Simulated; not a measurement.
# Charge state −1 of S_Cl in AcCl3 (P6_3/m), part 2 of 2

How does the lattice of AcCl3 (P6_3/m) respond to S_Cl at charge −1, and which states lie at the filling edge? The model is a cell of 48 host atoms with 1 Cl taken out and 1 S put in.

Plane-wave PAW DFT, PBEsol and r2SCAN; relaxation and single points of a defect supercell at fixed charge in a uniform background.

So far: Starting point; Relaxation, PBEsol.

### Step 3. Single point on the relaxed structure

Level of this step: plane-wave PAW DFT, PBEsol; single point of a charged defect supercell on the structure relaxed with PBEsol.

This run also reports how far each state near the gap is spread.

The input, qm1.point/input.yaml:

```yaml
crystal:
  checkpoint: "../qm1.relax.run"
  host: checkpoint
total_charge: -1
basis:
  ecutwfc: 420
  xc_grid: 2
hamiltonian:
  xc: pbesol
kpoints:
  mp_grid: { grid: [1, 1, 1] }
scf:
  occupations: { method: fixed }
  max_iter: 60
output:
  forces: true
  eigenvalues: true
  charged_corrections:
    epsilon: [3.43, 3.43, 3.72]
    static_epsilon: [7.27, 7.27, 9.66]
    defect_position: [0.594346, 0.491901, 0.625]
  eigenstates: { localisation: true }
  populations: true
  band_densities: [{ bands: [v1, v1] }, { bands: [c1, c1] }]
  write_density: true
  write_potential: true
  volumetric_format: npy
checkpoint:
  read: "../qm1.relax.run"
  write: "../qm1.point.run"
  compress: false
  write_wavefunctions: false
  write_every: 100000
```

Run with:

```console
dft run input.yaml --threads 4 --pin off --max-ram 7536MiB --backend cpu --events-out ev --progress --plain --runs-dir out
```

Numbers of over 12 decimals in the logs are rounded to 6 here.

Output:

```text
[...]
crystal.checkpoint: the structure is that of <dir>, a `relax` run, at its step 5: its result, under pbesol at a charge of -1 e; 48 atoms read, 0 with a starting moment; crystal.structure_sha256 for this input is
Ac: projections on atomic orbitals take those of the free atom [Xe 4f14] 5d10 5f0 6s2 6p6 6d1 7s2, of charge +0.00 (hamiltonian.pseudopotentials.projection_atoms); [...]
[...]
Crystal: 48 atoms, lattice volume = 1350.985 Å³
Basis set: ecut = 420 eV, 26359 PW (Γ), exchange–correlation on 200×200×144 points (8 copies of the dense FFT grid, shifted against one another)
Bands: 303, of which v1, the nominal top of the filled ones, is band 252 counted from 1 (251 counted from 0)
Symmetry: 1 space group operations
[...]
k-points: 1
[...]
SCF iter   1: F=—  HF=-228424.585978 eV  |F-HF|=—  |Δ(HF+E_count)|=         —  Δρ=1.82e-6  dr2=5.45e-8  ethr=3.42e-11  ⟨swp⟩=3.0  Hψ=750  notcnv=0
[...]
SCF iter   2: F=-228424.585980 eV  HF=-228424.585979 eV  |F-HF|=6.12e-7  |Δ(HF+E_count)|=   8.55e-7  Δρ=1.04e-6  dr2=1.61e-8  ethr=1.08e-11  ⟨swp⟩=9.0  Hψ=1797  notcnv=0
SCF 1 converged in 2 iterations: F = -228424.585980 eV  dr2 = 1.61e-8
[...]
SCF converged after 2 iterations
Free energy (F): -228424.585980 eV
[...]
Internal energy: -228424.585980 eV  (E = F + TS)
E sigma→0 (E₀):  -228424.585980 eV
Fermi energy:    6.385598 eV
[...]
--- Forces (eV/Å), atoms counted from 1 ---
  atom   1  Ac    -0.00241597     0.00238614    -0.00178330
  atom   2  Ac    -0.00300987     0.00296948    -0.00180800
  atom   3  Ac     0.00197633    -0.00290636    -0.00531425
  [... 14 atoms left out ...]
  atom  18  Cl     0.00001270     0.00230879    -0.00043702
  [... 1 atom left out ...]
  atom  20  Cl    -0.00109230     0.00339915     0.00265694
  [... 6 atoms left out ...]
  atom  27  Ac     0.00170793    -0.00122782     0.00657151
  [... 1 atom left out ...]
  atom  29  Ac     0.00569362     0.00178852    -0.00096679
  [... 6 atoms left out ...]
  atom  36  Cl     0.00026855     0.00103200    -0.00054778
  [... 1 atom left out ...]
  atom  38  Cl    -0.00715340     0.00327240    -0.00047499
  [... 3 atoms left out ...]
  atom  42  Cl    -0.00033195     0.00131149    -0.00030179
  [... 1 atom left out ...]
  atom  44  Cl     0.00102928     0.00364540    -0.00197646
  [... 2 atoms left out ...]
  atom  47  S      0.00314332     0.00037246     0.00374467
  [... 1 atom left out ...]
  max |Σ_I F_I| component: 1.11e-4 eV/Å
[...]
F Makov-Payne    = n/a  (the rows are of the electrons' constant alone; dft place-levels tells what screens the charge)
[...]
--- Band table (eV) ---
[...]
--- Löwdin populations: 48 sites ---
  site symbol       q [e]
     0     Ac     20.6028
     1     Ac     20.6070
     2     Ac     20.6496
  [... 14 atoms left out ...]
    17     Cl      7.1098
  [... 1 atom left out ...]
    19     Cl      7.1154
  [... 6 atoms left out ...]
    26     Ac     20.6494
  [... 1 atom left out ...]
    28     Ac     20.6548
  [... 6 atoms left out ...]
    35     Cl      7.1320
  [... 1 atom left out ...]
    37     Cl      7.1157
  [... 3 atoms left out ...]
    41     Cl      7.1099
  [... 1 atom left out ...]
    43     Cl      7.1154
  [... 2 atoms left out ...]
    46      S      6.2168
  [... 1 atom left out ...]
  spilling = 0.001724 (of n_electrons = 504.000000)
--- Band densities, each state counted as filled ---
  window                                       electrons  max residual (eV)  cut levels
  bands: [v1, v1]                               2.000000             1.7e-9           0
  bands: [c1, c1]                               2.000000             5.5e-5           0
```

Elapsed: 14 s, on 4 threads of Arm Neoverse V1, shared host; peak memory 2.5 GiB.

States next to the filling edge at the first k-point, on the run's own zero (eigenstates.tsv). The participation number counts the atoms that a state is spread over, of 48; bands count from 0.

| spin | band | energy (eV) | occupation | participation | largest share on | share |
| --- | --- | --- | --- | --- | --- | --- |
| both | 246 | 4.754 | 2.00 | 34.4 | Cl23 | 0.06 |
| both | 247 | 4.791 | 2.00 | 19.2 | Cl14 | 0.15 |
| both | 248 | 4.814 | 2.00 | 28.4 | Cl12 | 0.09 |
| both | 249 | 5.969 | 2.00 | 2.2 | S47 | 0.66 |
| both | 250 | 6.054 | 2.00 | 2.0 | S47 | 0.69 |
| both | 251 | 6.386 | 2.00 | 1.8 | S47 | 0.75 |
| both | 252 | 9.797 | 0.00 | 38.8 | Ac1 | 0.05 |
| both | 253 | 10.376 | 0.00 | 25.1 | Ac1 | 0.08 |
| both | 254 | 10.393 | 0.00 | 25.7 | Ac2 | 0.08 |
| both | 255 | 10.401 | 0.00 | 26.9 | Ac2 | 0.07 |
| both | 256 | 10.453 | 0.00 | 24.8 | Ac1 | 0.07 |

Under PBEsol at the zone centre alone, the highest filled state is spread over 2 of 48 atoms, and the lowest empty one, 3.41 eV above it, is spread over 39 of 48 atoms.

Löwdin populations of the atoms near the centre, and their excess over far atoms of the same element, which can also hold differences between inequivalent host sites (the log counts sites from 0):

| atom | distance from the centre (Å) | electrons | excess |
| --- | --- | --- | --- |
| S47 | 0.06 | 6.217 | - |
| Ac29 | 2.84 | 20.655 | 0.048 |
| Ac27 | 2.90 | 20.649 | 0.043 |
| Ac3 | 2.90 | 20.650 | 0.043 |
| Cl36 | 3.54 | 7.132 | 0.002 |
| Cl18 | 3.55 | 7.110 | -0.020 |
| Cl42 | 3.55 | 7.110 | -0.020 |
| Cl20 | 3.55 | 7.115 | -0.014 |

Smooth density of the highest filled band in the ab plane at fractional z = 0.625, through the centre, with atoms of Ac and Cl and S within 0.45 Å of it.

Ten steps, logarithmic in the rise over the least value, from '0' (0.00 Å⁻³) to '9' (0.57 Å⁻³), each cell a mean:
```
0000000000000000000000000000000000000
0000000000000000000000000000000000000
0000000000000000000000110000000000000
0000000000000000000012210000000000000
0000000000000000000234310000000000000
0000000000000000001233110000000000000
0000000000000000000123310000000000000
0000000000000000001232001100000000000
0000000000000000000012332100000000000
0000000000000000001346653111100000000
0000000000000000024678854543100000000
0000000000000000246899678753100000000
0000000000000001356776998642000000000
0000000000000002344357876420000000000
0000000000001100100245542100000000000
0000000000012112111222210000000000000
0000000001122011000000000000000000000
0000000011110000000000000000000000000
0000000000000000000000000000000000000
0000000000000000000000000000000000000
0000000000000000000000000000000000000
0000000000000000000000000000000000000
0000000000000000000000000000000000000
0000000000000000000000000000000000000
```
Columns run along a (13.2 Å), rows up along b (13.2 Å). Atoms in or near the plane, at fractional coordinates: Ac at (0.00, 0.67), Ac at (0.35, 0.35), Ac at (0.67, 0.00), Cl at (0.18, 0.44), Cl at (0.51, 0.10), Cl at (0.85, 0.77), Cl at (0.24, 0.08), Cl at (0.56, 0.74), Cl at (0.90, 0.40), Cl at (0.26, 0.83), S at (0.59, 0.50), Cl at (0.93, 0.16).

Smooth density of the lowest empty band in the ab plane at fractional z = 0.625, through the centre, with atoms of Ac and Cl and S within 0.45 Å of it.

Values in units of 1e-3 Å⁻³, 13 rows by 16 columns, each cell a mean:
```
0.3 0.8 1.3 1.1 2.2 3.4 1.7 1.7 6.3 7.6 3.7 8.8 8.0 2.4 0.6 0.2
1.6 2.8 1.6 0.9 0.9 1.2 1.5 2.8 5.1 2.6 1.4 3.6 2.3 1.1 0.9 0.8
7.4 7.3 1.7 1.3 3.3 1.5 0.8 1.2 1.3 0.6 0.3 0.9 0.8 1.0 1.2 2.3
6.5 3.4 3.4 2.4 1.3 0.3 0.3 0.9 1.8 0.5 1.1 1.7 0.3 0.6 0.6 2.4
5.1 7.2 3.5 1.0 0.3 0.2 0.4 1.0 1.0 1.0 2.0 1.3 0.5 2.2 5.5 5.4
3.3 3.5 1.4 0.7 0.8 1.1 1.7 1.3 0.4 0.4 0.2 0.6 1.8 6.4 9.7 1.9
0.7 1.3 1.0 2.8 3.3 5.4 5.5 1.3 0.3 1.4 1.2 0.8 1.8 4.0 3.0 0.7
2.5 1.6 1.7 1.1 3.9 6.3 3.2 0.8 2.4 3.2 1.0 0.5 1.2 3.7 2.0 1.6
5.9 1.1 0.6 1.4 1.6 5.9 5.3 6.1 2.7 0.9 0.3 0.3 0.9 1.6 0.9 4.3
2.1 0.8 1.4 3.1 2.4 3.7 8.7 4.1 1.3 0.7 0.5 0.8 1.2 1.1 1.2 2.3
0.9 0.7 1.5 2.3 1.5 1.6 2.0 1.6 2.3 2.4 2.2 3.6 3.1 0.7 1.8 0.9
0.5 0.5 1.8 3.2 2.0 0.5 1.3 0.7 2.0 2.3 5.5 8.1 2.8 1.0 3.2 2.7
0.2 0.5 2.5 2.0 1.1 3.6 2.1 0.9 1.2 2.4 6.3 4.4 4.6 3.9 1.9 0.5
```
Columns run along a (13.2 Å), rows up along b (13.2 Å). Atoms in or near the plane, at fractional coordinates: Ac at (0.00, 0.67), Ac at (0.35, 0.35), Ac at (0.67, 0.00), Cl at (0.18, 0.44), Cl at (0.51, 0.10), Cl at (0.85, 0.77), Cl at (0.24, 0.08), Cl at (0.56, 0.74), Cl at (0.90, 0.40), Cl at (0.26, 0.83), S at (0.59, 0.50), Cl at (0.93, 0.16).

Valence density in the ab plane at fractional z = 0.625, through the centre, with atoms of Ac and Cl and S within 0.45 Å of it. It is the smooth field of the valence electrons, not physical close to the nuclei.

Ten steps, logarithmic in the rise over the least value, from '0' (0 e/Å³) to '9' (15 e/Å³), each cell a mean:
```
1111222222221222222223588863221111111
1111122222233222111223555432111111111
1111112234554322111222332221112222222
2111122355454321111223333221223444321
1222223454543211112345543222235555422
3433223454432111123554543222355354322
7754322332221111234545532222355543345
9864222221111111234444322222333322469
8642211111111111222222222222222223588
5322111111111111122222333322211223456
2211112222221111112234444322111122333
2211223443222111222344344322111222333
2222345554321222223444443221112234443
2223453453223444333444332211122454554
2223455432347886432332221111223554543
0223333223579985322221111111223454422
1222222223578753221111111111222332222
2222111223455422111111111111122222233
3221111222222221112222221111111223454
4221111222332221223444321211112245445
3211112345543222345555322122222355454
2111123554543222454454323343323345432
1111234545532223455543346775422233221
1111234544320122333323479985322222111
```
Columns run along a (13.2 Å), rows up along b (13.2 Å). Atoms in or near the plane, at fractional coordinates: Ac at (0.00, 0.67), Ac at (0.35, 0.35), Ac at (0.67, 0.00), Cl at (0.18, 0.44), Cl at (0.51, 0.10), Cl at (0.85, 0.77), Cl at (0.24, 0.08), Cl at (0.56, 0.74), Cl at (0.90, 0.40), Cl at (0.26, 0.83), S at (0.59, 0.50), Cl at (0.93, 0.16).

### Step 4. Single point, r2SCAN

r2SCAN on the same structure is run to see how far the result rests on the functional, though not on the errors that semilocal functionals share.

The input, qm1.r2scan/input.yaml:

```yaml
crystal:
  checkpoint: "../qm1.relax.run"
  host: checkpoint
total_charge: -1
basis:
  ecutwfc: 500
  xc_grid: 2
hamiltonian:
  xc: r2scan
kpoints:
  mp_grid: { grid: [1, 1, 1] }
scf:
  occupations: { method: fermi_dirac, width: 0.01 }
  max_iter: 60
output:
  forces: true
  eigenvalues: true
  charged_corrections:
    epsilon: [3.43, 3.43, 3.72]
    static_epsilon: [7.27, 7.27, 9.66]
    defect_position: [0.594346, 0.491901, 0.625]
checkpoint:
  write: "../qm1.r2scan.run"
  compress: false
  write_wavefunctions: false
  write_every: 100000
```

Output:

```text
[...]
Crystal: 48 atoms, lattice volume = 1350.985 Å³
Basis set: ecut = 500 eV, 34281 PW (Γ), exchange–correlation on 216×216×150 points (8 copies of the dense FFT grid, shifted against one another)
Bands: 303, of which v1, the nominal top of the filled ones, is band 252 counted from 1 (251 counted from 0)
Symmetry: 1 space group operations
[...]
k-points: 1
[...]
SCF iter   1: F=—  HF=-231507.787246 eV  |F-HF|=—  |Δ(HF+E_count)|=         —  Δρ=5.75e-2  dr2=1.26e2  dr2_τ=1.43e0  ethr=3.10e-3  ⟨swp⟩=15.0  Hψ=1959  notcnv=0  defer=29
[...]
SCF iter   3: F=—  HF=-231470.726147 eV  |F-HF|=—  |Δ(HF+E_count)|=    4.82e0  Δρ=7.48e-3  dr2=1.85e0  dr2_τ=6.59e-2  ethr=3.10e-3  ⟨swp⟩=11.0  Hψ=681  notcnv=0  defer=33
[...]
Fermi energy:    8.248379 eV
[...]
--- Forces (eV/Å), atoms counted from 1 ---
  atom   1  Ac    -0.00451114     0.00298399    -0.00182543
  atom   2  Ac    -0.00345344     0.00497843    -0.00110568
  atom   3  Ac     0.00457252     0.01391165    -0.03499581
  [... 14 atoms left out ...]
  atom  18  Cl     0.05459810    -0.15487501    -0.01310459
  [... 1 atom left out ...]
  atom  20  Cl    -0.18570183     0.03234373    -0.00225412
  [... 6 atoms left out ...]
  atom  27  Ac     0.00424672     0.01576051     0.03669072
  [... 1 atom left out ...]
  atom  29  Ac     0.01248284    -0.02659111    -0.00104113
  [... 6 atoms left out ...]
  atom  36  Cl    -0.07635849     0.16552730    -0.00064241
  [... 1 atom left out ...]
  atom  38  Cl    -0.11547848    -0.14385076    -0.00056518
  [... 3 atoms left out ...]
  atom  42  Cl     0.05419323    -0.15600906     0.01225511
  [... 1 atom left out ...]
  atom  44  Cl    -0.18337087     0.03257549     0.00314699
  [... 2 atoms left out ...]
  atom  47  S      0.19422250    -0.03228842     0.00420783
  [... 1 atom left out ...]
  max |Σ_I F_I| component: 1.76e-4 eV/Å
[...]
--- Band table (eV) ---
[...]
[key lines of the parts left out:]
SCF converged after 10 iterations
Free energy (F): -231470.312542 eV
```

The job ended after 47 s (4 threads; peak memory 3.5 GiB).

Under r2SCAN at the zone centre alone the largest force component on this structure is 0.19 eV/Å, so it isn't at rest in these settings. Filled and empty levels lie 3.91 eV apart, against 3.41 eV under PBEsol at the same k-points.

### Step 5. One more run at this charge

The same structure is run with another model, to see what that does to the forces and levels; the change is named below.

The input, qm1.try0/input.yaml:

```yaml
crystal:
  lattice:
    - [11.40546705, 6.58494953, 0.0]
    - [-11.4054671, 6.58494944, 0.0]
    - [0.0, 0.0, 8.99404629]
  atoms:
    - { symbol: Ac, position: [0.00143621, 0.33344123, 0.37566543] }
    - { symbol: Ac, position: [0.33346839, 0.00112796, 0.37527876] }
    - { symbol: Ac, position: [0.66207306, 0.65932245, 0.38327689] }
[... 4 atom lines left out ...]
    - { symbol: Cl, position: [0.43568746, 0.25961216, 0.36956837] }
[... 9 atom lines left out ...]
    - { symbol: Cl, position: [0.82834973, 0.56310301, 0.37388486] }
[... 1 atom line left out ...]
    - { symbol: Cl, position: [0.39985678, 0.50982007, 0.36722731] }
[... 6 atom lines left out ...]
    - { symbol: Ac, position: [0.66202161, 0.6592363, 0.86675831] }
[... 1 atom line left out ...]
    - { symbol: Ac, position: [0.34718001, 0.34506087, 0.62508066] }
[... 2 atom lines left out ...]
    - { symbol: Cl, position: [0.43565109, 0.25958259, 0.88061793] }
[... 3 atom lines left out ...]
    - { symbol: Cl, position: [0.84652464, 0.77481851, 0.62508918] }
[... 1 atom line left out ...]
    - { symbol: Cl, position: [0.56181454, 0.74374203, 0.62506557] }
[... 3 atom lines left out ...]
    - { symbol: Cl, position: [0.82836578, 0.56310535, 0.87627177] }
[... 1 atom line left out ...]
    - { symbol: Cl, position: [0.3998202, 0.50983809, 0.88287785] }
[... 2 atom lines left out ...]
    - { symbol: S, position: [0.59394458, 0.49630293, 0.62495227] }
    - { symbol: Cl, position: [0.92875186, 0.15863049, 0.6250871] }
  host:
    repeats: [1, 1, 2]
    atoms:
      - { symbol: Ac, position: [0.0, 0.33333333, 0.75] }
      - { symbol: Ac, position: [0.33333333, 0.0, 0.75] }
      # ... 22 more atoms of the perfect host
total_charge: -1
basis:
  ecutwfc: 420
  xc_grid: 2
  ecutrho_ratio: 6
hamiltonian:
  xc: pbesol
  hubbard: { sites: [{ species: Ac, l: f, u_eff: 3.0 }], double_counting: fll }
kpoints:
  mp_grid: { grid: [1, 1, 1] }
scf:
  occupations: { method: fixed }
  convergence: { dr2_threshold: 1.0e-11 }
  max_iter: 60
output:
  forces: true
  eigenvalues: true
  charged_corrections:
    epsilon: [3.43, 3.43, 3.72]
    static_epsilon: [7.27, 7.27, 9.66]
    defect_position: [0.594346, 0.491901, 0.625]
```

Output:

```text
[...]
Warning: basis.ecutrho_ratio = 6 (ecutrho = 2520 eV) is below the records' recommended 2950 eV
[...]
Cl: projections on atomic orbitals take those of the free atom [Ne] 3s2 3p5, of charge +0.00 (hamiltonian.pseudopotentials.projection_atoms); the dataset's partial waves leave at most 2.1e-7 of an orbital's norm unspanned inside its sphere
S: projections on atomic orbitals take those of the free atom [Ne] 3s2 3p4, of charge +0.00 (hamiltonian.pseudopotentials.projection_atoms); the dataset's partial waves leave at most 1.6e-7 of an orbital's norm unspanned inside its sphere
[...]
Crystal: 48 atoms, lattice volume = 1350.985 Å³
Basis set: ecut = 420 eV, 26359 PW (Γ), exchange–correlation on 216×216×150 points (8 copies of the dense FFT grid, shifted against one another)
Bands: 303, of which v1, the nominal top of the filled ones, is band 252 counted from 1 (251 counted from 0)
Symmetry: 1 space group operations
[...]
k-points: 1
[...]
SCF iter   1: F=—  HF=-228458.413310 eV  |F-HF|=—  |Δ(HF+E_count)|=         —  Δρ=6.03e-2  dr2=1.40e2  ethr=3.10e-3  ⟨swp⟩=9.0  Hψ=1041  notcnv=0  defer=49
[...]
SCF iter  14: F=-228415.516260 eV  HF=-228415.516260 eV  |F-HF|=5.82e-11  |Δ(HF+E_count)|=    0.00e0  Δρ=1.29e-8  dr2=4.56e-12  ethr=1.00e-12  ⟨swp⟩=21.0  Hψ=2548  notcnv=0
SCF 1 converged in 14 iterations: F = -228415.516260 eV  dr2 = 4.56e-12
[...]
SCF converged after 14 iterations
Free energy (F): -228415.516260 eV
[...]
Internal energy: -228415.516260 eV  (E = F + TS)
E sigma→0 (E₀):  -228415.516260 eV
Fermi energy:    6.480903 eV
[...]
--- Forces (eV/Å), atoms counted from 1 ---
  atom   1  Ac    -0.00560514    -0.00111704    -0.00062484
  atom   2  Ac     0.00205176    -0.00190746    -0.00279204
  atom   3  Ac    -0.01473921     0.02777445    -0.05147103
  [... 14 atoms left out ...]
  atom  18  Cl     0.03916814    -0.10056349    -0.00398136
  [... 1 atom left out ...]
  atom  20  Cl    -0.12704410     0.01049229    -0.00549491
  [... 6 atoms left out ...]
  atom  27  Ac    -0.01493025     0.02933854     0.05301754
  [... 1 atom left out ...]
  atom  29  Ac    -0.02109245    -0.06868476    -0.00093531
  [... 6 atoms left out ...]
  atom  36  Cl    -0.05657736     0.10412700    -0.00060281
  [... 1 atom left out ...]
  atom  38  Cl    -0.06737123    -0.09038941    -0.00054207
  [... 3 atoms left out ...]
  atom  42  Cl     0.03888110    -0.10147474     0.00329010
  [... 1 atom left out ...]
  atom  44  Cl    -0.12496629     0.01057048     0.00636991
  [... 2 atoms left out ...]
  atom  47  S      0.17643622     0.00144567     0.00371992
  [... 1 atom left out ...]
  max |Σ_I F_I| component: 1.99e-6 eV/Å
[...]
--- Band table (eV) ---
[...]
Occupation matrices written to <dir>
```

Elapsed: 32 s, on 4 threads; peak memory 3.1 GiB; 2 min of CPU time.

The change under test: scf.convergence.dr2_threshold = 1e-11, hamiltonian.hubbard and basis.ecutrho_ratio = 6. Keys that steer the run, such as step limits, occupations and the start, can differ too, as the input shows.

With another functional, other potentials or another cell content the total energies don't compare. The largest force component is 0.176 eV/Å, against 0.007 at the end of the first run.

From the caveats of place-levels on the PBEsol run of this state at the zone centre alone, each cut to its opening words:

- charge −1: its only k-point is the zone centre, where a defect's energies can be off by tenths of an eV or more
- charge −1: its displacements don't fall off away from the defect: farther atoms stand 0.02 Å off the host's places

### Step 6. Outcome

```json
{"charge": "−1", "total moment": "none, the run has no spin polarisation", "energy gained in the first finished relaxation of this state as set up": "0.52 eV, from the randomly displaced start", "largest displacement from the ideal sites (PBEsol)": "0.17 Å", "neighbours of S47 (PBEsol)": "Ac 2.84, Ac 2.87, Ac 2.87, Cl 3.49, Cl 3.51, Cl 3.52, Cl 3.52, Cl 3.56, Cl 3.56 Å", "correction by place-levels, image charge and alignment (PBEsol)": "0.18 eV", "move of S47 off its site": "0.06 Å", "highest filled state at the first k-point": "spread over 2 of 48 atoms", "lowest empty state at the first k-point": "3.41 eV above it, spread over 39 of 48 atoms"}
```

In words: At charge −1 the cell relaxes by 0.52 eV from its start (a figure that depends in part on that start) in its first finished relaxation; after the last one (PBEsol) atoms stand up to 0.17 Å from the ideal sites; at the first k-point the highest filled state is spread over 2 of 48 atoms and the lowest empty one lies 3.41 eV above it. place-levels (PBEsol) holds charge −1 at 0 μB, and puts (0/−1) at 1.56 eV above the valence top, with a gap of 4.94 eV. The energy fell by 0.520 eV from the randomly displaced start; against the sites as typed, Ac29 ends farthest off, by 0.17 Å, once the mean shift is taken out. Against a neutral run at the same places, place-levels reads the difference in charge as narrow (1.51 Å where it is widest against the cell, wide from 1.98 Å); the carrier so read can be that of either run. Limits: sampling at the zone centre alone can move energies of charged and open-shell states by tenths of an eV or more in cells of this size; the images are only 9.0 Å apart; PBEsol makes the gap too small and tends to spread out bound carriers; spin–orbit coupling, which can matter with heavy atoms, is left out.

[Logs are printed without paths, hosts, clocks, repeated set-up lines and the standing remarks that a program may print on its own settings, such as how far it seeks lower states.]

[Hosts, paths, dates, database ids (printed as entryN), source tags and the programs' standing remarks are cut or masked in the printed files.]

[A defect's name tells the site on which it was built; relaxed atoms can leave that site.]

[For some hosts the program warned that the k-mesh of the response run may be too coarse for force constants and the static dielectric constant; such warnings are not shown here.]
